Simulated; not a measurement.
# Cost against accuracy in the optics of MgTe

Aim: to see which settings the spectrum of MgTe depends on, and what each costs.

Program: an electronic-structure code. Level of theory: DFT, PBE, plane-wave PAW, default files, scalar-relativistic, independent-particle optical response without local fields. Results are calculated unless marked as measured.

Most raw output is cut from this account.

## (1) The structure

It takes space group P6_3mc (No. 186, hexagonal). The conventional cell has a = 4.520 Å, b = 4.520 Å, c = 7.330 Å, α = 90.00°, β = 90.00°, γ = 120.00°. Te has 4 Mg at 2.74 to 2.82 Å nearest. Mg has 4 Te at 2.74 to 2.82 Å nearest. Farther neighbours and most contacts between anions are not listed.

## (2) Spectrum

The spectrum is a sum over vertical transitions between filled and empty bands at the fixed density, so many empty bands are needed.

File input.yaml:

```yaml
crystal:
  lattice:
    - [4.52, 0.0, 0.0]
    - [-2.26, 3.9144348251, 0.0]
    - [0.0, 0.0, 7.33]
  atoms:
    - { symbol: Te, position: [0.6666666667, 0.3333333333, 0.885] }
    - { symbol: Te, position: [0.3333333333, 0.6666666667, 0.385] }
    - { symbol: Mg, position: [0.6666666667, 0.3333333333, 0.5] }
    - { symbol: Mg, position: [0.3333333333, 0.6666666667, 0.0] }
kpoints:
  mp_grid: { grid: [6, 6, 3] }
scf:
  occupations: { method: fixed }
hamiltonian:
  xc: pbe
  pseudopotentials: { kind: paw }
output:
  optics:
    e_range: [0, 22]
    de: 0.05
    sigma: 0.1
    nscf_kmesh: { grid: [9, 9, 5] }
    bands: { spectra_wanted_up_to: 22 }
```

Launch:

```sh
dft run input.yaml --threads 4 --pin off --max-ram 8192MiB --backend cpu --events-out ev --progress --plain --runs-dir out
```

Wall time 92 s (4 threads of AMD EPYC 7R43, shared host); peak memory 1.6 GiB.

Read-outs, printed or worked out from the files:

```
electronic dielectric constant ε∞, mean over x, y and z (by symmetry where fewer were run)                                                          : 6.075
absorption onset, first axis (α over 10⁴ cm⁻¹, or the direct gap if that lies higher)                                                               : 2.743 eV
main peak of Im epsilon, first axis                                                                                                                 : 4.566 eV
centre of weight of the strongest loss peak in the window                                                                                           : 14.13 eV
photocurrent from vertical transitions in a film 500 nm thick on a perfect mirror (two passes), AM1.5G, no front reflection, all carriers collected : 3.777 mA/cm²
least direct gap on the mesh                                                                                                                        : 2.561 eV
bands summed                                                                                                                                        : 93
spectra valid up to                                                                                                                                 : 31.35 eV
program's estimate of the k-sum error in Im epsilon                                                                                                 : 0.07 %
electrons in the f-sum                                                                                                                              : 31.55
```

The Im ε has structure finer than the step of the table below, so its rows give means over 1 eV, whole bins alone (the curve runs from 0 to 22 eV). Peaks (eV: height): E ∥ x or y 4.5: 21.4; E ∥ z 4.5: 19.0, 5.2: 13.2.

The Im ε by photon energy; means over each step:

| photon energy (eV) | E ∥ x or y | E ∥ z |
| --- | --- | --- |
| 1 | 0 | 0 |
| 2 | 0 | 0.00202 |
| 3 | 0.586 | 0.858 |
| 4 | 7.67 | 10.2 |
| 5 | 13.2 | 11.7 |
| 6 | 8.73 | 8.15 |
| 7 | 5.30 | 5.00 |
| 8 | 2.73 | 2.70 |
| 9 | 1.45 | 1.35 |
| 10 | 0.869 | 0.906 |
| 11 | 0.531 | 0.623 |
| 12 | 0.428 | 0.458 |
| 13 | 0.458 | 0.371 |
| 14 | 0.343 | 0.328 |
| 15 | 0.341 | 0.338 |
| 16 | 0.257 | 0.252 |
| 17 | 0.196 | 0.216 |
| 18 | 0.157 | 0.169 |
| 19 | 0.130 | 0.132 |
| 20 | 0.106 | 0.0937 |
| 21 | 0.0824 | 0.0687 |

## (3) Sum at the mesh points, 8×8×5

Without k·p interpolation the sum runs over the mesh points alone, as most programs do it; it is cheaper and noisier.

Changes to input.yaml since step 2:

```diff
@@ -22,3 +22,4 @@
     sigma: 0.1
-    nscf_kmesh: { grid: [9, 9, 5] }
+    nscf_kmesh: { grid: [8, 8, 5] }
+    kdotp_interpolation: "off"
     bands: { spectra_wanted_up_to: 22 }
```

Run time: 19 s. Hardware: 4 threads; peak memory 0.72 GiB.

Read-outs, printed or worked out from the files:

```
electronic dielectric constant ε∞, mean over x, y and z (by symmetry where fewer were run) : 6.091
centre of weight of the strongest loss peak in the window                                  : 14.22 eV
spectra valid up to                                                                        : 31.54 eV
```

The sum runs over mesh points 0.20 Å⁻¹ apart with no interpolation, so peaks are partly noise of the mesh and static values carry its error.

The Im ε, E ∥ x or y has structure finer than the step of the table below, so its rows give means over 1 eV, whole bins alone (the curve runs from 0 to 22 eV). Peaks (eV: height): base run 4.5: 21.4; sum at the mesh points, 8×8×5 4.5: 27.3, 5.4: 17.7.

The runs together, line E ∥ x or y. Im ε, E ∥ x or y against photon energy; means over each step:

| photon energy (eV) | base run | sum at the mesh points, 8×8×5 |
| --- | --- | --- |
| 2 | 0 | 3.2e-4 |
| 3 | 0.586 | 0.726 |
| 4 | 7.67 | 8.61 |
| 5 | 13.2 | 12.2 |
| 6 | 8.73 | 8.87 |
| 7 | 5.30 | 4.93 |
| 8 | 2.73 | 2.95 |
| 9 | 1.45 | 1.44 |
| 10 | 0.869 | 0.864 |
| 11 | 0.531 | 0.486 |
| 12 | 0.428 | 0.504 |
| 13 | 0.458 | 0.409 |
| 14 | 0.343 | 0.327 |
| 15 | 0.341 | 0.383 |
| 16 | 0.257 | 0.230 |
| 17 | 0.196 | 0.211 |
| 18 | 0.157 | 0.151 |
| 19 | 0.130 | 0.129 |
| 20 | 0.106 | 0.110 |
| 21 | 0.0824 | 0.0777 |

ε∞ goes from 6.08 to 6.09, the least direct gap stays at 2.56 eV and the centre of weight of the strongest loss peak goes from 14.1 to 14.2 eV, in 20 % of the base run's time.

## (4) Norm-conserving files

Norm-conserving potentials need a higher cutoff and treat the core region otherwise than PAW, so they check the potentials.

This step: DFT, PBE, plane waves, norm-conserving files, scalar-relativistic, independent-particle optical response without local fields.

Changes to input.yaml since step 3:

```diff
@@ -16,3 +16,3 @@
   xc: pbe
-  pseudopotentials: { kind: paw }
+  pseudopotentials: { kind: nc }
 output:
@@ -22,4 +22,3 @@
     sigma: 0.1
-    nscf_kmesh: { grid: [8, 8, 5] }
-    kdotp_interpolation: "off"
+    nscf_kmesh: { grid: [9, 9, 5] }
     bands: { spectra_wanted_up_to: 22 }
```

Wall time 3.3 min (4 threads); peak memory 2.5 GiB.

This step gave:

* electronic dielectric constant ε∞, mean over x, y and z (by symmetry where fewer were run): 6.095
* absorption onset, first axis (α over 10⁴ cm⁻¹, or the direct gap if that lies higher): 2.735 eV
* main peak of Im epsilon, first axis: 4.563 eV
* centre of weight of the strongest loss peak in the window: 14.11 eV
* photocurrent from vertical transitions in a film 500 nm thick on a perfect mirror (two passes), AM1.5G, no front reflection, all carriers collected: 3.846 mA/cm²
* least direct gap on the mesh: 2.555 eV
* bands summed: 95
* spectra valid up to: 31.99 eV
* program's estimate of the k-sum error in Im epsilon: 0.1 %
* electrons in the f-sum: 32.12

The runs together, line E ∥ x or y. The Im ε, E ∥ x or y by photon energy; read off at these points:

| photon energy (eV) | base run | norm-conserving files |
| --- | --- | --- |
| 2.50 | 4.0e-4 | 5.2e-4 |
| 3.00 | 0.655 | 0.666 |
| 3.50 | 1.24 | 1.26 |
| 4.00 | 6.93 | 6.98 |
| 4.50 | 20.2 | 20.4 |
| 5.00 | 9.87 | 9.84 |
| 5.35 | 11.1 | 11.2 |
| 5.50 | 9.95 | 9.94 |
| 6.00 | 8.97 | 8.96 |
| 6.50 | 7.44 | 7.44 |
| 7.00 | 5.11 | 5.09 |
| 7.50 | 3.41 | 3.40 |
| 8.00 | 2.77 | 2.77 |
| 8.50 | 1.96 | 1.96 |
| 9.00 | 1.44 | 1.44 |
| 9.50 | 1.07 | 1.07 |
| 10.00 | 0.849 | 0.850 |
| 10.50 | 0.678 | 0.678 |
| 11.00 | 0.506 | 0.507 |
| 11.50 | 0.447 | 0.448 |
| 12.00 | 0.396 | 0.397 |
| 12.50 | 0.456 | 0.456 |
| 13.00 | 0.484 | 0.485 |
| 13.50 | 0.388 | 0.389 |
| 14.00 | 0.316 | 0.317 |
| 14.50 | 0.392 | 0.392 |
| 15.00 | 0.332 | 0.332 |
| 15.50 | 0.280 | 0.280 |
| 16.00 | 0.269 | 0.269 |
| 16.50 | 0.214 | 0.214 |
| 17.00 | 0.195 | 0.195 |
| 17.50 | 0.187 | 0.188 |
| 18.00 | 0.153 | 0.154 |
| 18.50 | 0.137 | 0.137 |
| 19.00 | 0.128 | 0.129 |
| 19.50 | 0.120 | 0.121 |
| 20.00 | 0.104 | 0.105 |
| 20.50 | 0.0928 | 0.0933 |
| 21.00 | 0.0805 | 0.0812 |
| 21.50 | 0.0746 | 0.0749 |
| 22.00 | 0.0622 | 0.0630 |

ε∞ goes from 6.08 to 6.10, the least direct gap goes from 2.56 to 2.55 eV, the onset stays at 2.74 eV and the main peak hardly moves (4.566 to 4.563 eV), at 2.1 times the base run's time.

## (5) Cost and result

Times are for 4 threads of AMD EPYC 7R43, shared host. Results by setting:

| no. | run | electronic dielectric constant ε∞, mean over x, y and z (by symmetry where fewer were run) | centre of weight of the strongest loss peak in the window (eV) | least direct gap on the mesh (eV) | time | memory (GiB) |
| --- | --- | --- | --- | --- | --- | --- |
| 1 | spectrum | 6.075 | 14.13 | 2.561 | 92 s | 1.6 |
| 2 | sum at the mesh points, 8×8×5 (k not converged) | 6.091 | 14.22 | 2.561 | 19 s | 0.72 |
| 3 | norm-conserving files | 6.095 | 14.11 | 2.555 | 3.3 min | 2.5 |

## (6) Outcome

```yaml
electronic_dielectric_constant_eps_infinity_mean_over_x_y_and_z_by_symmetry_where_fewer_were_run_independent_particles: 6.08
absorption_onset_first_axis_alpha_over_1e4_cm_minus1_or_the_direct_gap_if_that_lies_higher: 2.74 eV
main_peak_of_im_epsilon_first_axis: 4.57 eV
centre_of_weight_of_the_strongest_loss_peak_in_the_window_first_axis: 14.1 eV
photocurrent_from_vertical_transitions_in_a_film_500_nm_thick_on_a_perfect_mirror_two_passes_am1p5g_no_front_reflection_all_carriers_collected: 3.78 mA/cm²
```

What this shows: ε∞ changes by under 1 % in “norm-conserving files” and “sum at the mesh points, 8×8×5”. The absorption coefficient passes 10⁴ cm⁻¹ at 2.74 eV, inside the visible range. Excitons and phonon-assisted transitions are missing, and so are local fields; PBE gaps are as a rule too small, which pulls the onset down and ε∞ up. In the base run ε includes the program's bounded estimate of what the bands above those summed add. Spin-orbit coupling is left out although heavy atoms are present.

[Logs are printed without paths, hosts, clocks, repeated set-up lines and the standing remarks that a program may print on its own settings, such as how far it seeks lower states.]

[Hosts, paths, dates, database ids (printed as entryN), source tags and the programs' standing remarks are cut or masked in the printed files.]
